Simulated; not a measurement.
## Se_Cd in CdSe (P6_3mc), charge +1

Wanted: the geometry of Se_Cd at charge +1 in CdSe (P6_3mc), and the states that it brings. We take a cell of 72 host atoms with 1 Cd taken out and 1 Se put in.

Method: plane-wave PAW DFT, r2SCAN; relaxation and single points of a defect supercell at fixed charge in a uniform background.

## (1) The starting structure

The cell holds 72 atoms: 35 Cd and 37 Se. Its edges and angles: a = 13.023 Å, b = 13.023 Å, c = 14.159 Å, α = 90.0°, β = 90.0°, γ = 120.0°. It derives from CdSe (space group P6_3mc). Nearest the centre at fractional (0.444, 0.556, 0.500): Se37 at 0.00 Å, Se12 at 2.66 Å, Se44 at 2.66 Å, Se36 at 2.66 Å, Se39 at 2.66 Å, Cd14 at 4.34 Å, Cd46 at 4.34 Å, Cd10 at 4.34 Å. The cell carries charge +1.

Structure file:

```xyz
72
Lattice="13.0227 0.0000 0.0000 -6.5113 11.2780 0.0000 0.0000 0.0000 14.1593" Properties=species:S:1:pos:R:3 pbc="T T T"
Cd    0.0000    2.5062    0.0004
Cd    2.1704    1.2531    3.5402
Se    0.0000    2.5062    2.6615
Se    2.1704    1.2531    6.2014
Cd    0.0000    2.5062    7.0801
Cd    2.1704    1.2531   10.6199
Se    0.0000    2.5062    9.7412
Se    2.1704    1.2531   13.2810
Cd   -2.1704    6.2655    0.0004
Cd    0.0000    5.0124    3.5402
Se   -2.1704    6.2655    2.6615
Se    0.0000    5.0124    6.2014
Cd   -2.1704    6.2655    7.0801
Cd    0.0000    5.0124   10.6199
Se   -2.1704    6.2655    9.7412
Se    0.0000    5.0124   13.2810
Cd   -4.3409   10.0249    0.0004
Cd   -2.1704    8.7718    3.5402
Se   -4.3409   10.0249    2.6615
Se   -2.1704    8.7718    6.2014
Cd   -4.3409   10.0249    7.0801
Cd   -2.1704    8.7718   10.6199
Se   -4.3409   10.0249    9.7412
Se   -2.1704    8.7718   13.2810
Cd    4.3409    2.5062    0.0004
Cd    6.5113    1.2531    3.5402
Se    4.3409    2.5062    2.6615
Se    6.5113    1.2531    6.2014
Cd    4.3409    2.5062    7.0801
Cd    6.5113    1.2531   10.6199
Se    4.3409    2.5062    9.7412
Se    6.5113    1.2531   13.2810
Cd    2.1704    6.2655    0.0004
Cd    4.3409    5.0124    3.5402
Se    2.1704    6.2655    2.6615
Se    4.3409    5.0124    6.2014
Se    2.1704    6.2655    7.0801
Cd    4.3409    5.0124   10.6199
Se    2.1704    6.2655    9.7412
Se    4.3409    5.0124   13.2810
Cd    0.0000   10.0249    0.0004
Cd    2.1704    8.7718    3.5402
Se    0.0000   10.0249    2.6615
Se    2.1704    8.7718    6.2014
Cd    0.0000   10.0249    7.0801
Cd    2.1704    8.7718   10.6199
Se    0.0000   10.0249    9.7412
Se    2.1704    8.7718   13.2810
Cd    8.6818    2.5062    0.0004
Cd   10.8522    1.2531    3.5402
Se    8.6818    2.5062    2.6615
Se   10.8522    1.2531    6.2014
Cd    8.6818    2.5062    7.0801
Cd   10.8522    1.2531   10.6199
Se    8.6818    2.5062    9.7412
Se   10.8522    1.2531   13.2810
Cd    6.5113    6.2655    0.0004
Cd    8.6818    5.0124    3.5402
Se    6.5113    6.2655    2.6615
Se    8.6818    5.0124    6.2014
Cd    6.5113    6.2655    7.0801
Cd    8.6818    5.0124   10.6199
Se    6.5113    6.2655    9.7412
Se    8.6818    5.0124   13.2810
Cd    4.3409   10.0249    0.0004
Cd    6.5113    8.7718    3.5402
Se    4.3409   10.0249    2.6615
Se    6.5113    8.7718    6.2014
Cd    4.3409   10.0249    7.0801
Cd    6.5113    8.7718   10.6199
Se    4.3409   10.0249    9.7412
Se    6.5113    8.7718   13.2810
```

The host's dielectric constants go in as inputs: (8.02, 8.02, 8.09) for the electrons alone, (11.43, 11.43, 12.09) with the ions, computed on the host (DFPT, PBEsol, on the r2SCAN cell), and a cell off the functional's own equilibrium shifts the ionic part.

The cell's shortest repeat is 13.0 Å.

Spin is on, and the cell's moment is fixed at 1 μB.

## (2) Relaxing the atoms, r2SCAN

Random displacements of about 0.05 Å break the site symmetry at the start, so that the relaxation can reach a distorted minimum if there is one. Forces are taken at one point at (¼, ¼, ¼). The cell holds 1 electron fewer than the neutral one, with a uniform background that keeps it neutral on the whole. The electron count is odd, so at least one spin is unpaired; this run locks the moment at 1 μB.

File qp1_M1.relax/input.yaml:

```yaml
crystal:
  lattice:
    - [4.34089839, 0.0, 0.0]
    - [-2.17044919, 3.75932828, 0.0]
    - [0.0, 0.0, 7.07966347]
  atoms:
    - { symbol: Cd, position: [0.33333333, 0.66666667, 5.722e-05] }
    - { symbol: Cd, position: [0.66666667, 0.33333333, 0.50005722] }
    - { symbol: Se, position: [0.33333333, 0.66666667, 0.37594278] }
    - { symbol: Se, position: [0.66666667, 0.33333333, 0.87594278] }
  supercell: [3, 3, 2]
  defects: [{ substitution: { at: 36, symbol: Se } }]
total_charge: 1
basis:
  ecutwfc: 500
  xc_grid: 2
hamiltonian:
  xc: r2scan
  pseudopotentials: { kind: paw, paw: { folder: soft_1 } }
kpoints:
  mp_grid: { grid: [1, 1, 1], shift: [0.25, 0.25, 0.25] }
magnetization:
  spin_polarized: true
  initial_magnetization: 1
  spin_locking: { lock_magnetization: hard }
scf:
  occupations: { method: fixed }
  max_iter: 100
output:
  forces: true
  charged_corrections:
    epsilon: [8.02, 8.02, 8.09]
    static_epsilon: [11.43, 11.43, 12.09]
relax:
  f_tol: 0.02
  max_steps: 80
  random_displacement: { amplitude: 0.05, seed: 1967 }
checkpoint:
  write: "../qp1_M1.relax.run"
  compress: false
  write_wavefunctions: true
  write_every: 100000
```

The run is started by

```console
dft run input.yaml --threads 32 --pin off --max-ram 56524MiB --backend cuda --events-out ev --progress --plain --runs-dir out --max-vram 78GiB
```

What it wrote:

```text
[... repeated set-up lines and file paths are left out, and long positions are rounded to six places ...]
Warning: This run holds its total moment fixed (magnetization.spin_locking.lock_magnetization: hard) and mixes its density by anderson or broyden (scf.mixing.algorithm, typed or taken by auto). Slabs  [...]
Engine: dft, aarch64-unknown-linux-gnu
[...]
Pseudopotential: Cd, paw, valence charge 20, recommended cutoff 500 eV (meta_gga), soft_1/Cd.paw
Pseudopotential: Se, paw, valence charge 16, recommended cutoff 500 eV (meta_gga), soft_1/Se.paw
Functional definition: r2SCAN
[...]
Crystal: 72 atoms, lattice volume = 2079.577 Å³
Basis set: ecut = 500 eV, 52785 PW (Γ), exchange–correlation on 192×192×216 points (8 copies of the dense FFT grid, shifted against one another)
Bands: 776, of which v1, the nominal top of the filled ones, is band 646 counted from 1 (645 counted from 0)
[...]
k-points: 1
[...]
SCF 6 converged in 9 iterations: F = -492139.503167 eV  dr2 = 4.44e-7
[...]
relax step   7: F+E_penalty+E_count = -492139.50417174 eV  Δ(F+E_penalty+E_count) = -1.005e-3 eV  max|allowed force component| = 4.422e-2 eV/Å  Δτ_max = 0.0332 Å  (10 SCF iters, dr2 threshold 4.99e-7  [...]
[... the SCF cycles and remarks between the steps are left out from here to the last step ...]
relax step  10: F+E_penalty+E_count = -492139.52385816 eV  Δ(F+E_penalty+E_count) = -1.458e-2 eV  max|allowed force component| = 6.616e-2 eV/Å  Δτ_max = 0.0950 Å  (13 SCF iters, accepted)
[...]
SCF 12 converged in 10 iterations: F = -492139.517857 eV  dr2 = 2.17e-6
[...]
relax step  13: F+E_penalty+E_count = -492139.53773099 eV  Δ(F+E_penalty+E_count) = -5.560e-3 eV  max|allowed force component| = 4.491e-2 eV/Å  Δτ_max = 0.0750 Å  (13 SCF iters, accepted)
[...]
SCF 15 converged in 12 iterations: F = -492139.540499 eV  dr2 = 4.68e-8
[...]
SCF converged after 2 iterations
[...]
```

Run time: 51 s. Hardware: 1 × NVIDIA GB200 with 32 threads of Arm Neoverse V2, shared host; peak memory 6.5 GiB.

The steps of the relaxation:

```
step  energy less that of the first step (eV)  largest force component (eV/Å)
   1                                   0.0000                          0.9181
   2                                  -0.9623                          0.4185
   3                                  -1.1058                          0.1764
   4                                  -1.1490                          0.0856
   5                                  -1.1583                          0.1086
   6                                  -1.1654                          0.0493
   7                                  -1.1664                          0.0442
   8                                  -1.1715                          0.1145
   9                                  -1.1710                          0.2108
  10                                  -1.1861                          0.0662
  11                                  -1.1944                          0.1060
  12                                  -1.1801                          0.2257
  13                                  -1.1999                          0.0449
  14                                  -1.1920                          0.0852
  15                                  -1.2027                          0.0138
```

Relaxation steps 9, 12, 14 were tried and not accepted.

The atoms that moved most (Å, from the sites as typed, ahead of the random displacement, the mean shift of all atoms taken out):

| atom | dx | dy | dz | length |
| --- | --- | --- | --- | --- |
| Se37 | -0.056 | 0.030 | -0.471 | 0.475 |
| Cd13 | -0.105 | 0.099 | 0.097 | 0.173 |
| Cd45 | -0.137 | 0.036 | 0.096 | 0.171 |
| Cd42 | 0.000 | -0.017 | -0.111 | 0.112 |
| Se36 | 0.096 | -0.053 | -0.003 | 0.110 |
| Cd10 | 0.012 | 0.005 | -0.107 | 0.108 |
| Se12 | -0.053 | 0.075 | -0.034 | 0.098 |
| Se44 | -0.088 | 0.002 | -0.034 | 0.095 |

The largest force component ends at 0.0138 eV/Å, within the tolerance of 0.02 eV/Å. The energy fell by 1.20 eV, counted from the randomly displaced start.

Neighbours of Se37 at the end:

| atom | distance (Å) |
| --- | --- |
| Se44 | 2.517 |
| Se12 | 2.521 |
| Se36 | 2.711 |
| Se39 | 3.121 |
| Se35 | 3.944 |
| Cd10 | 4.018 |
| Cd42 | 4.020 |
| Cd34 | 4.069 |

## (3) Levels and charges at this geometry

The relaxed structure is kept and the sampling changed to a 2×2×2 shifted mesh. This run also reports how far each state near the gap is spread, and the spin density at the nuclei.

The sampling is now a 2×2×2 shifted mesh.

File qp1_M1.point/input.yaml:

```yaml
crystal:
  checkpoint: "../qp1_M1.relax.run"
  host: checkpoint
total_charge: 1
basis:
  ecutwfc: 500
  xc_grid: 2
hamiltonian:
  xc: r2scan
  pseudopotentials: { kind: paw, paw: { folder: soft_1 } }
kpoints:
  mp_grid: { grid: [2, 2, 2], shift: [0.5, 0.5, 0.5] }
magnetization:
  spin_polarized: true
  initial_magnetization: 1
  spin_locking: { lock_magnetization: hard }
scf:
  occupations: { method: fermi_dirac, width: 0.01 }
  max_iter: 100
output:
  forces: true
  eigenvalues: true
  charged_corrections:
    epsilon: [8.02, 8.02, 8.09]
    static_epsilon: [11.43, 11.43, 12.09]
    defect_position: [0.444444, 0.555556, 0.500029]
  eigenstates: { localisation: true }
  populations: true
  efg: {}
  band_densities: [{ bands: [v1, v1] }, { bands: [c1, c1] }]
  write_density: true
  write_potential: true
  volumetric_format: npy
checkpoint:
  read: "../qp1_M1.relax.run"
  write: "../qp1_M1.point.run"
  compress: false
  write_wavefunctions: false
  write_every: 100000
```

What it wrote:

```text
[...]
crystal.checkpoint: the structure is that of <dir>, a `relax` run, at its step 15: its result, under r2scan at a charge of 1 e; 72 atoms read, 0 with a starting moment; crystal.structure_sha256 for th [...]
Cd: output.efg is read without spin–orbit coupling, which moves field gradients at and beside such atoms by some per cent and up to a factor of two; PAW files take it under magnetization.noncollinear  [...]
[...]
Crystal: 72 atoms, lattice volume = 2079.577 Å³
Basis set: ecut = 500 eV, 52785 PW (Γ), exchange–correlation on 192×192×216 points (8 copies of the dense FFT grid, shifted against one another)
[...]
k-points: 4 of 8 (time reversal used)
[...]
SCF iter   1: F=—  HF=-492138.615794 eV  |F-HF|=—  |Δ(HF+E_count)|=         —  Δρ=3.93e-4 (↑3.93e-4 ↓3.89e-4)  dr2=1.69e-2  dr2_τ=5.42e-5  dr2_m=6.00e-5  M=1.000 μB ∫|m|=1.154 μB  β_m=1.20  ethr=1.36e [...]
[...]
SCF 1 converged in 10 iterations: F = -492138.635651 eV  dr2 = 8.96e-8
[...]
SCF converged after 10 iterations
[...]
--- Löwdin populations: 72 sites ---
[...]
spilling = 0.004794 (of n_electrons = 1291.000000)
--- Band densities, each state counted as filled ---
[...]
```

Wall time 27 s (1 × NVIDIA GB200 with 32 threads); peak memory 8.6 GiB; 6.8 min of CPU time.

Under r2SCAN at a 2×2×2 shifted mesh the largest force component on this structure is 0.07 eV/Å.

From eigenstates.tsv, first k-point; energies on the run's zero. The participation number counts the atoms that a state is spread over, of 72; bands count from 0.

```csv
spin,band,energy (eV),occupation,participation,largest share on,share
down,639,6.163,1.00,44.9,Se48,0.04
down,640,6.177,1.00,44.9,Se64,0.05
down,641,6.194,1.00,46.1,Se40,0.04
down,642,6.291,1.00,17.5,Se36,0.15
down,643,6.341,1.00,40.9,Se39,0.07
down,644,6.384,1.00,42.2,Se56,0.04
down,645,7.350,0.00,4.6,Se37,0.36
down,646,8.247,0.00,5.6,Se37,0.36
down,647,8.531,0.00,5.2,Se37,0.37
down,648,8.971,0.00,70.2,Se12,0.02
down,649,9.506,0.00,61.0,Cd29,0.03
up,640,6.162,1.00,44.3,Se48,0.05
up,641,6.172,1.00,45.0,Se32,0.04
up,642,6.191,1.00,46.2,Se64,0.04
up,643,6.317,1.00,49.1,Se55,0.03
up,644,6.378,1.00,42.1,Se56,0.04
up,645,6.655,1.00,6.9,Se37,0.29
up,646,8.126,0.00,5.5,Se37,0.35
up,647,8.416,0.00,5.2,Se37,0.36
up,648,8.961,0.00,70.8,Se12,0.02
up,649,9.500,0.00,60.6,Cd29,0.03
up,650,9.527,0.00,59.0,Cd14,0.03
```

Under r2SCAN at the first k-point of a 2×2×2 shifted mesh, the highest filled state is spin up, spread over 7 of 72 atoms, and the lowest empty one, 0.70 eV above it, is spin down, spread over 5 of 72 atoms.

The largest moments in the atoms' spheres: Se37 0.27, Se39 0.23, Se36 0.03, Se12 0.01, Se44 0.01, Se40 0.01 μB.

Contact couplings A = (2/3) μ0 ge μB gN μN ρs / (2S h), for each element's most abundant magnetic isotope:

```csv
atom,isotope,distance from the centre (Å),contact spin density (e/Å³),A (MHz)
Se39,77Se,2.65,3.03,384.2
Se36,77Se,2.76,0.443,56.2
Cd42,111Cd,4.42,0.250,-35.3
Cd10,111Cd,4.42,0.248,-35.1
Se12,77Se,2.68,0.242,30.8
Se44,77Se,2.67,0.240,30.5
Cd14,111Cd,4.33,-0.182,25.7
Cd46,111Cd,4.33,-0.182,25.6
Se37,77Se,0.47,0.187,23.8
Se40,77Se,6.69,0.134,16.9
```

From the caveats of place-levels on the r2SCAN run of this state at a 2×2×2 shifted mesh, each cut to its opening words:

- charge +1 (1 μB): flagged: stability check not made

## (4) Summary of results

* charge: +1
* total moment: 1.00 μB, locked in the input
* energy gained in the first finished relaxation of this state as set up: 1.20 eV, from the randomly displaced start
* largest displacement from the ideal sites: 0.48 Å
* neighbours of Se37: Se 2.52, Se 2.52, Se 2.71, Se 3.12, Se 3.94, Cd 4.02, Cd 4.02, Cd 4.07 Å
* correction by place-levels, image charge and alignment (r2SCAN): 0.09 eV
* move of Se37 off its site: 0.48 Å
* highest filled state at the first k-point: spin up, spread over 7 of 72 atoms
* lowest empty state at the first k-point: 0.70 eV above it, spin down, spread over 5 of 72 atoms
* largest moment in an atom's sphere: 0.27 μB on Se37
* largest contact hyperfine coupling: 384 MHz (77Se, Se39)

At charge +1 the cell relaxes by 1.20 eV from its start (a figure that depends in part on that start) in its first finished relaxation; after the last one (r2SCAN) atoms stand up to 0.48 Å from the ideal sites; at the first k-point the highest filled state is spread over 7 of 72 atoms and the lowest empty one lies 0.70 eV above it. place-levels (r2SCAN) holds charge +1 at 1 μB, and puts (+2/+1) at -0.01 eV and (+1/0) at 0.22 eV above the valence top, with a gap of 1.10 eV. The energy fell by 1.203 eV from the randomly displaced start; against the sites as typed, Se37 ends farthest off, by 0.48 Å, once the mean shift is taken out. Against a neutral run at the same places, place-levels reads the difference in charge as narrow (1.73 Å where it is widest against the cell, wide from 2.45 Å); the carrier so read can be that of either run. What this leaves open: r2SCAN makes the gap too small and tends to spread out bound carriers; spin–orbit coupling, which can matter with heavy atoms, is left out.

[Logs are printed without paths, hosts, clocks, repeated set-up lines and the standing remarks that a program may print on its own settings, such as how far it seeks lower states.]

[Hosts, paths, dates, database ids (printed as entryN), source tags and the programs' standing remarks are cut or masked in the printed files.]

[A defect's name tells the site on which it was built; relaxed atoms can leave that site.]

[For some hosts the program warned that the k-mesh of the response run may be too coarse for force constants and the static dielectric constant; such warnings are not shown here.]
